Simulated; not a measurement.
**Bands by layer and vacuum level of monolayer SnF4**

Wanted: the bands by layer, the work function or ionisation potential, and valence spectra of monolayer SnF4.

Main program and level: unnamed code; DFT, r2SCAN, plane-wave PAW, default files, scalar-relativistic, in the first sound run; inputs show where later runs differ.

## (1) Set-up

The cell holds 10 atoms: 2 Sn and 8 F. Its edges and angles: a = 5.045 Å, b = 5.046 Å, c = 6.333 Å, α = 69.1°, β = 66.8°, γ = 89.9°.

## (2) The crystal that the slab is cut from

The crystal itself, as given and without relaxation, is the reference for what the surface changes.

Input file input.yaml:

```yaml
crystal:
  lattice:
    - [5.044807918, 0.0, 0.0]
    - [0.0073956857, 5.0457708914, 0.0]
    - [2.4991202308, 2.2520529964, 5.3659327711]
  atoms:
    - { symbol: Sn, position: [0.498993, 0.99817, 0.001756] }
    - { symbol: Sn, position: [0.996273, 0.498575, 0.002733] }
    - { symbol: F, position: [0.633879, 0.117428, 0.226291] }
    - { symbol: F, position: [0.839784, 0.357148, 0.784866] }
    - { symbol: F, position: [0.374758, 0.881835, 0.77491] }
    - { symbol: F, position: [0.350209, 0.381711, 0.775831] }
    - { symbol: F, position: [0.147187, 0.642775, 0.217529] }
    - { symbol: F, position: [0.131095, 0.141602, 0.218782] }
    - { symbol: F, position: [0.636883, 0.617544, 0.225222] }
    - { symbol: F, position: [0.875586, 0.858042, 0.784612] }
kpoints:
  mp_grid: { grid: [6, 6, 6] }
scf:
  occupations: { method: fermi_dirac, width: 0.02 }
  n_extra_bands: 12
hamiltonian:
  xc: r2scan
  pseudopotentials: { kind: paw }
output:
  forces: true
  stress: true
  efg: { contact_densities: true }
  dos:
    projected: true
    de: 0.05
    e_range: [-30, 12]
    nscf_kmesh: { grid: [10, 8, 8] }
```

Launch:

```bash
$ dft run input.yaml --threads 4 --pin off --max-ram 8192MiB --backend cpu --events-out ev --progress --plain --runs-dir out
```

Numbers of over 12 decimals in the logs are rounded to 6 here.

The program printed:

```text
scf.n_extra_bands = 12 over 42 filled bands (N_el = 84.0): the run solves 54 bands
Sn: output.efg is read without spin–orbit coupling, which moves field gradients at and beside such atoms by some per cent and up to a factor of two; PAW files take it under magnetization.noncollinear and magnetization.spin_orbit
Engine: dft, aarch64-unknown-linux-gnu
Pseudopotentials: kind: paw
Pseudopotential: Sn, paw, valence charge 14, recommended cutoff 500 eV (meta_gga), Sn.paw
Pseudopotential: F, paw, valence charge 7, recommended cutoff 500 eV (meta_gga), F.paw
Functional definition: r2SCAN
  parameter k0 = 0.174
  parameter k1 = 0.065
  parameter a1 = 4.9479
  exchange = r2scan_x(k0 = k0, k1 = k1, a1 = a1)
  correlation = r2scan_c
Crystal: 10 atoms, lattice volume = 136.590 Å³
Basis set: ecut = 500 eV, 3451 PW (Γ), exchange–correlation on 160×160×192 points (64 copies of the dense FFT grid, shifted against one another)
Bands: 54, of which v1, the nominal top of the filled ones, is band 42 counted from 1 (41 counted from 0)
Symmetry: 1 space group operations
Space group: P1 (ITA 1), of the structure as read, at distance tolerance 5.1e-5 Å
k-points: 112 of 216 (time reversal used)
Non-local potential: Sn, projectors of the file, l = 0: 2, l = 1: 2, l = 2: 2, l = 3: 2
Non-local potential: F, projectors of the file, l = 0: 2, l = 1: 2, l = 2: 1
PAW form: soft (Blöchl's): semilocal exchange-correlation on the pseudo side does not see the compensation charge
PAW frozen core: Sn, regenerated for the run's functional (the file was generated under x = pbe(κ = 0.804, μ = 0.219515), c = pbe(β = 0.066725))
PAW frozen core: F, regenerated for the run's functional (the file was generated under x = pbe(κ = 0.804, μ = 0.219515), c = pbe(β = 0.066725))
PAW one-centre angular grid: Sn, 590 points (default); XC on 249 of its mesh's 2787 points in the sphere
PAW one-centre angular grid: F, 302 points (default); XC on 160 Gauss nodes
Initial density: superposition of atomic densities (neutral atoms: chi_scale 0, normalization atom), corrected by the library's trained network
Initial wavefunctions: pseudopotential atomic-orbital guess
Functional: x = r2scan, c = r2scan; τ floored in thin density (d = 2e-4 eV/Å³)
SCF iter   1: F=—  HF=-18556.719339 eV  |F-HF|=—  |Δ(HF+E_count)|=         —  Δρ=1.31e-2  dr2=2.19e-1  dr2_τ=2.97e-1  ethr=1.77e-3  ⟨swp⟩=6.1  Hψ=25267  notcnv=0  defer=141
preconditioner: auto → Resta (q_TF=auto, 2.516 Å⁻¹)  ε∞=2.8  [insulator: Δε(μ)=3.154 eV  Ē_g=21.663 eV  σ=0.020 eV  W_gap=1.00  n_scr=36 (ndim 8)  ℏωp=29.1 eV  f_vac=0.228  D(μ)=0.00/eV (n_scr^D=0)  ε∞_Penn≈2.8]
SCF iter   2: F=—  HF=-18556.802332 eV  |F-HF|=—  |Δ(HF+E_count)|=   8.30e-2  Δρ=5.99e-3  dr2=2.23e-2  dr2_τ=3.94e-3  ethr=2.60e-4  ⟨swp⟩=2.8  Hψ=11950  notcnv=0  defer=558
SCF iter   3: F=—  HF=-18556.801464 eV  |F-HF|=—  |Δ(HF+E_count)|=   8.68e-4  Δρ=2.30e-3  dr2=4.93e-3  dr2_τ=4.19e-4  ethr=2.66e-5  ⟨swp⟩=2.0  Hψ=6276  notcnv=0  defer=558
SCF iter   4: F=—  HF=-18556.800794 eV  |F-HF|=—  |Δ(HF+E_count)|=   6.70e-4  Δρ=3.63e-4  dr2=1.09e-4  dr2_τ=1.42e-5  ethr=5.87e-6  ⟨swp⟩=2.5  Hψ=8962  notcnv=0  defer=558
SCF iter   5: F=—  HF=-18556.800842 eV  |F-HF|=—  |Δ(HF+E_count)|=   4.81e-5  Δρ=2.24e-4  dr2=4.49e-5  dr2_τ=4.03e-6  ethr=1.30e-7  ⟨swp⟩=2.0  Hψ=9748  notcnv=0  defer=558
SCF iter   6: F=—  HF=-18556.800862 eV  |F-HF|=—  |Δ(HF+E_count)|=   1.97e-5  Δρ=6.69e-5  dr2=4.72e-6  dr2_τ=3.21e-7  ethr=5.35e-8  ⟨swp⟩=2.0  Hψ=7837  notcnv=0  defer=558
SCF iter   7: F=—  HF=-18556.800862 eV  |F-HF|=—  |Δ(HF+E_count)|=   9.20e-7  Δρ=1.88e-5  dr2=4.70e-7  dr2_τ=2.28e-8  ethr=5.62e-9  ⟨swp⟩=2.0  Hψ=9182  notcnv=0  defer=558
SCF iter   8: F=-18556.800862 eV  HF=-18556.800863 eV  |F-HF|=4.21e-8  |Δ(HF+E_count)|=   6.26e-8  Δρ=8.37e-6  dr2=5.82e-8  dr2_τ=4.81e-9  ethr=1.19e-10  ⟨swp⟩=11.0  Hψ=30060  notcnv=0
SCF 1 converged in 8 iterations: F = -18556.800862 eV  dr2 = 5.82e-8
  greatest PAW one-centre occupation: 0.995 electrons in one spin orbital (limit 2), on the Sn atom at site 1 (counted from 0), in its partial waves of l = 2
NSCF: frozen V_eff on 324 k-points
SCF converged after 8 iterations
Free energy (F): -18556.800862 eV
Harris-Foulkes:  -18556.800863 eV  (|F-HF|=4.21e-8)
Internal energy: -18556.800862 eV  (E = F + TS)
E sigma→0 (E₀):  -18556.800862 eV
Fermi energy:    3.311957 eV
--- Per-component energies (eV) ---
  E_band       = -719.142791
  E_kinetic    = 2035.117080
  E_local      = -7811.381878  (includes V_loc(G=0)·N_el)
  E_nonlocal   = 522.940083
  E_hartree    = 3450.934402
  E_xc         = -1370.213273
  E_vxc        = -1121.276801  (∫ρ·V_xc dr)
  E_paw        = -9970.886132  (= ΣΔE_a)
  E_vpaw       = -1326.279301  (= ΣTr[D̂ρ^β])
  E_aug_tail   = 0.008462  (compensation charges beyond the density's cutoff)
  E_vtau       = 79.856555  (kinetic-family band-sum trace: ∫τ·v_τ [+ j·A + Jᵃ·Aᵃ] dr)
  E_ewald      = -5414.539114
  E_core_change = 1.219508  (= ΣΔE_core)
  E_smearing   = -0.000000  (= −TS)
  E_closure    = -0.000000  (closes the sum)
  Σ components = -18556.800862   (vs F -18556.800862, Δ=0.00e0)
--- Forces (eV/Å), atoms counted from 1 ---
  atom   1  Sn     0.02397514     0.08779143     0.00895149
  atom   2  Sn     0.04256782    -0.13407562    -0.06320459
  atom   3  F     -0.09461692    -0.07983412    -0.53842270
  atom   4  F     -0.01095542    -0.00654083     0.52072523
  atom   5  F      0.16663013     0.11039966     0.51867778
  atom   6  F     -0.19404464     0.13378874     0.58147355
  atom   7  F     -0.09235775    -0.02650706    -0.49742378
  atom   8  F      0.08543392    -0.01277480    -0.53761984
  atom   9  F      0.04833099    -0.04451131    -0.49114485
  atom  10  F      0.02503889    -0.02772770     0.49784643
  max |Σ_I F_I| component: 1.41e-4 eV/Å
--- Stress (GPa, compression-positive) ---
       -6.670878       0.045661      -0.058321
        0.045661      -6.571205      -0.562684
       -0.058321      -0.562684      -5.387023
  P = ⅓ Tr σ = -6.2097 GPa (-62.097 kbar)
--- PAW observables at the nuclei: V_zz in 10²¹ V/m², potentials from the cell's mean, atoms counted from 1 ---
  atom   1  Sn V_zz =   -10.994307   η = 0.6285   by run symmetry: allowed
            electrostatic potential = -8166.082673 V   contact ρ = 1235416.549908 e/Å³
  atom   2  Sn V_zz =   -10.271767   η = 0.8159   by run symmetry: allowed
            electrostatic potential = -8166.082430 V   contact ρ = 1235416.370129 e/Å³
  atom   3  F  V_zz =   +12.976238   η = 0.7068   by run symmetry: allowed
            electrostatic potential = -736.887305 V   contact ρ = 3121.908444 e/Å³
  atom   4  F  V_zz =   +12.553389   η = 0.7600   by run symmetry: allowed
            electrostatic potential = -736.779345 V   contact ρ = 3121.808051 e/Å³
  atom   5  F  V_zz =   +13.294842   η = 0.6545   by run symmetry: allowed
            electrostatic potential = -736.961163 V   contact ρ = 3121.952230 e/Å³
  atom   6  F  V_zz =   +13.144024   η = 0.6838   by run symmetry: allowed
            electrostatic potential = -736.959693 V   contact ρ = 3121.951983 e/Å³
  atom   7  F  V_zz =   +12.781284   η = 0.7363   by run symmetry: allowed
            electrostatic potential = -736.733814 V   contact ρ = 3121.782613 e/Å³
  atom   8  F  V_zz =   +12.719225   η = 0.7512   by run symmetry: allowed
            electrostatic potential = -736.768230 V   contact ρ = 3121.803960 e/Å³
  atom   9  F  V_zz =   +12.865805   η = 0.7177   by run symmetry: allowed
            electrostatic potential = -736.840102 V   contact ρ = 3121.882397 e/Å³
  atom  10  F  V_zz =   +12.526530   η = 0.7609   by run symmetry: allowed
            electrostatic potential = -736.757547 V   contact ρ = 3121.809626 e/Å³
--- Band table (eV; the first three rows and the last of 112) ---
  k-point 0: bands = [... 38 lower, 1.2425, 1.2645, 1.6040, 1.8022, 4.7723, 8.0297, 10.8186, 12.6765, ... 8 higher]
  k-point 1: bands = [... 38 lower, 1.2121, 1.2398, 1.5985, 1.8079, 4.9021, 8.0044, 10.5724, 12.6111, ... 8 higher]
  k-point 2: bands = [... 38 lower, 1.1992, 1.2251, 1.5885, 1.8185, 5.1556, 7.9537, 10.1446, 12.4772, ... 8 higher]
  k-point 111: bands = [... 38 lower, 0.5690, 0.7385, 0.9571, 1.1388, 7.2401, 7.3323, 11.5778, 11.7496, ... 8 higher]
```

Run time: 1.9 min. Hardware: 4 threads of Arm Neoverse V2, shared host; peak memory 1.9 GiB.

Numbers from this step:

```yaml
free_energy: -18556.8009 eV
fermi_energy: 3.312 eV
symmetry_operations: 1
pressure: -6.210 GPa
gap_on_the_k_mesh: 2.949 eV
zero_of_energy: valence-band maximum
share_of_occupied_states_in_no_projected_shell: 0.0037 of the occupied states in the window
```

Recipe: projected DOS times atomic cross section and asymmetry factor (linear light, 54.7° from the polarisation), occupied states only, Fermi edge at 20 K, a Lorentzian width of 0.05 eV growing by 0.08 eV per eV of binding energy, and a resolution of 0.15 eV. Curves are cut 10 eV under the photon energy, above any shell that the free atom's threshold puts out of reach, or at the lower edge of the window: 11.2 eV at 21.2 eV, 24.6 eV at 40.8 eV, 24.6 eV at 600 eV, 24.6 eV at 1486.7 eV and 24.6 eV at 5950 eV. Matrix elements of the solid and inelastic losses aren't modelled, nor non-dipole terms, which matter above 3 keV.

Share of each shell in the spectrum's area (%), by photon energy:

```csv
shell,21.2 eV,40.8 eV,600 eV,1486.7 eV,5950 eV
Sn 5s,0.0,0.1,0.5,1.0,4.5
Sn 5p,0.9,0.2,0.4,0.8,2.5
Sn 4d,0.0,23.0,64.1,71.8,62.8
F 2s,0.0,3.6,21.0,20.7,28.3
F 2p,99.1,73.1,14.0,5.7,2.0
```

Cross sections used, in Mb an electron:

```csv
shell,21.2 eV,40.8 eV,600 eV,1486.7 eV,5950 eV
Sn 5s,0.0091,0.048,0.0029,6.1e-4,4.4e-5
Sn 5p,0.64,0.081,0.0017,3.7e-4,1.7e-5
Sn 4d,-,1.2,0.029,0.0037,5.0e-5
F 2s,-,0.25,0.013,0.0014,3.0e-5
F 2p,2.0,1.6,0.0027,1.3e-4,6.9e-7
```

(Continued in part 2 of 5.)

[Logs are printed without paths, hosts, clocks, repeated set-up lines and the standing remarks that a program may print on its own settings, such as how far it seeks lower states.]

[Hosts, paths, dates, database ids (printed as entryN), source tags and the programs' standing remarks are cut or masked in the printed files.]

[Maps of the electrostatic potential energy from the program leave out the sawtooth potential of an applied field or a dipole correction, so their vacuum need not be flat; work functions include it.]
